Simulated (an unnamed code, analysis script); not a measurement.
**MnTlO2: anisotropy constants by hand**

How hard a magnet is MnTlO2 at this level? Work out the anisotropy constant and what follows from it.

Method: PBE with U = 4 eV on Mn d (ortho-atomic projectors), PAW set soft_1, in the unnamed code.

### Step 1. The structure

Symmetry: P-3m1, No. 164, trigonal system. Conventional cell: a = 3.611 Å, b = 3.611 Å, c = 6.983 Å, α = 90.00°, β = 90.00°, γ = 120.00°. Nearest to Mn lie 6 O at 2.45 Å. Tl has 6 O at 3.04 Å nearest. Nearest to O lie 3 Mn at 2.45 Å. Invented: TlCrTe2 (P-3m1) with Mn for Cr, O for Te. Farther neighbours and most contacts between anions are not listed.

As a file:

```cif
data_structure
_symmetry_space_group_name_H-M 'P-3m1'
_symmetry_Int_Tables_number 164
_cell_length_a 3.6106
_cell_length_b 3.6106
_cell_length_c 6.9834
_cell_angle_alpha 90.000
_cell_angle_beta 90.000
_cell_angle_gamma 120.000
_cell_volume 78.84
loop_
_atom_site_label
_atom_site_type_symbol
_atom_site_symmetry_multiplicity
_atom_site_Wyckoff_symbol
_atom_site_fract_x
_atom_site_fract_y
_atom_site_fract_z
_atom_site_occupancy
Mn1 Mn 1 b 0.00000 0.00000 0.50000 1
Tl1 Tl 1 a 0.00000 0.00000 0.00000 1
O1 O 2 d 0.66667 0.33333 0.68330 1
```

The cell was made by swapping elements in a known structure type, so the compound is hypothetical in this form.

### Step 2. One of the runs

File input.yaml:

```yaml
crystal:
  lattice:
    - [3.610625, 0.0, 0.0]
    - [-1.805312, 3.126893, 0.0]
    - [0.0, 0.0, 6.983358]
  atoms:
    - { symbol: Mn, position: [0.0, 0.0, 0.5], spin: 4.4, spin_axis: [0.0, 0.0, 1.0] }
    - { symbol: Tl, position: [0.0, 0.0, 0.0] }
    - { symbol: O, position: [0.66666667, 0.33333333, 0.68330262] }
    - { symbol: O, position: [0.33333333, 0.66666667, 0.31669738] }
kpoints:
  mp_grid: { grid: [12, 12, 6] }
hamiltonian:
  xc: pbe
  hubbard:
    projectors: ortho-atomic
    sites: [{ species: Mn, l: d, u_eff: 4.0 }]
  noncollinear_xc: locally_collinear
  pseudopotentials: { kind: paw_fr, paw: { folder: soft_1 } }
scf:
  occupations: { method: fermi_dirac, width: 0.02 }
  max_iter: 120
  convergence: { dr2_threshold: 1.0e-08 }
basis:
  ecutwfc: 420.0
magnetization:
  noncollinear: true
  spin_orbit: true
output:
  hubbard: { sites: [{ species: Mn, l: d }] }
```

Started as:

```
$ dft run input.yaml --threads 1 --pin off --max-ram 2560MiB --backend cpu --events-out ev --progress --plain --runs-dir out
```

Numbers of over 12 decimals in the logs are rounded to 6 here.

Output:

```text
Engine: dft, x86_64-unknown-linux-gnu
Pseudopotentials: kind: paw_fr
Pseudopotential: Mn, paw, valence charge 15, recommended cutoff 420 eV (normal), soft_1/Mn.paw
Pseudopotential: Tl, paw, valence charge 13, recommended cutoff 420 eV (normal), soft_1/Tl.paw
Pseudopotential: O, paw, valence charge 6, recommended cutoff 420 eV (normal), soft_1/O.paw
Functional definition: PBE
[...]
Mn0 d_3D: site group D3d (-3m)
  Mn0 d_3D spinor Tr n = 5.0968  λ = 0.018 0.018 0.018 0.073 0.073 0.951 0.953 0.996 0.998 0.998  [3× z2 0.33 (T2g 1.00) E1/2g(0.67) | 2× xz 0.29 (Eg 0.99) E1/2g(0.50) | xz 0.29 (Eg 0.99) E1/2g(1.00) | xz 0.30 (Eg 1.00) E3/2g(1.00) | z2 1.00 (T2g 1.00) E1/2g(1.00) | 2× x2-y2 0.30 (T2g 0.99) E1/2g(0.50)]
  Tr n, λ and their labels are of the run-group-symmetrised matrices; stabiliser: 12 of 24 elements of G0×{1,Θ} (closed), max defect 2.5e-15 at τ = 1.8e-4
[key lines of the parts left out:]
SCF converged after 16 iterations
Magnetization: |M| = 3.9951 μB,  M = (+0.0000, -0.0000, +3.9951) μB
Free energy (F): -16512.019006 eV
Fermi energy:    5.680285 eV
```

Elapsed: 3.4 min, on 1 thread of AMD EPYC 7R32 (Zen 2), shared host; peak memory 1.2 GiB.

### Step 3. The energies

The runs differ in the direction of the moments alone; energies count from the first direction, for a cell with a net spin moment of 4.00 μB.

| moments | E on 8×8×4 (meV) | E on 12×12×6 (meV) |
| --- | --- | --- |
| [001] | 0.0 | 0 |
| [100] | 0.1365 | 0.1382 |
| [120] | ? | ? |

Wanted: E on 12×12×6 for the direction «[120]».

### Step 4. The model

With one unique axis the lowest term is E = K₁ sin²θ, θ measured from the first direction, and it does not tell directions within the plane apart. So K₁ = 0.1382 meV a cell, and the second direction in the plane should cost the same, 0.138 meV.

### Step 5. In the units of magnets

The cell holds 78.84 Å³, and 1 meV/Å³ is 160.2 MJ/m³, so K₁ = 0.138/78.84 × 160.2 = 0.281 MJ/m³. One μB in 1 Å³ gives μ₀M = 11.654 T, so the spin moment makes μ₀M = 4.00/78.84 × 11.654 = 0.591 T. The field that turns the moments into the hard direction is B_A = 2K₁/M = 2 × 0.138/(4.00 × 0.05788) = 1.20 T, and the hardness parameter is κ = √(μ₀K₁)/μ₀M = √(1.2566 × 0.281)/0.591 = 1.0.

### Step 6. Outcome

| Item | Value |
| --- | --- |
| K₁ | 0.138 meV a cell |
| predicted | 0.138 meV |
| computed | 0.138 meV |
| K₁ a volume | 0.281 MJ/m³ |

In words: The model predicts 0.138 meV, and the run gave 0.138 meV. Symmetry removes or nearly removes differences within the plane here, so the agreement tests the runs rather than the form. From the coarser mesh to the finer, E([100]) goes from 0.1365 to 0.1382 meV; over all meshes run it spans 0.14 to 0.14 meV. A permanent magnet needs κ > 1 at its working temperature; here κ = 1.0 without spin fluctuations and without the orbital moment. All of this holds for the ferromagnetic order; whether the real compound orders so is not tested. The state has partly filled levels, and there a U can create or enlarge moments. Energies are free energies at a smearing of 0.02 eV, and with partly filled levels differences shift, at times strongly, as the smearing goes to zero.

[Logs and program files are shortened in this print: banners, set-up blocks, solver, clock and traceback lines can be left out without a mark of their own.]

[Logs are printed without paths, hosts, clocks, repeated set-up lines and the standing remarks that a program may print on its own settings, such as how far it seeks lower states.]

[Hosts, paths, dates, database ids (printed as entryN), source tags and the programs' standing remarks are cut or masked in the printed files.]
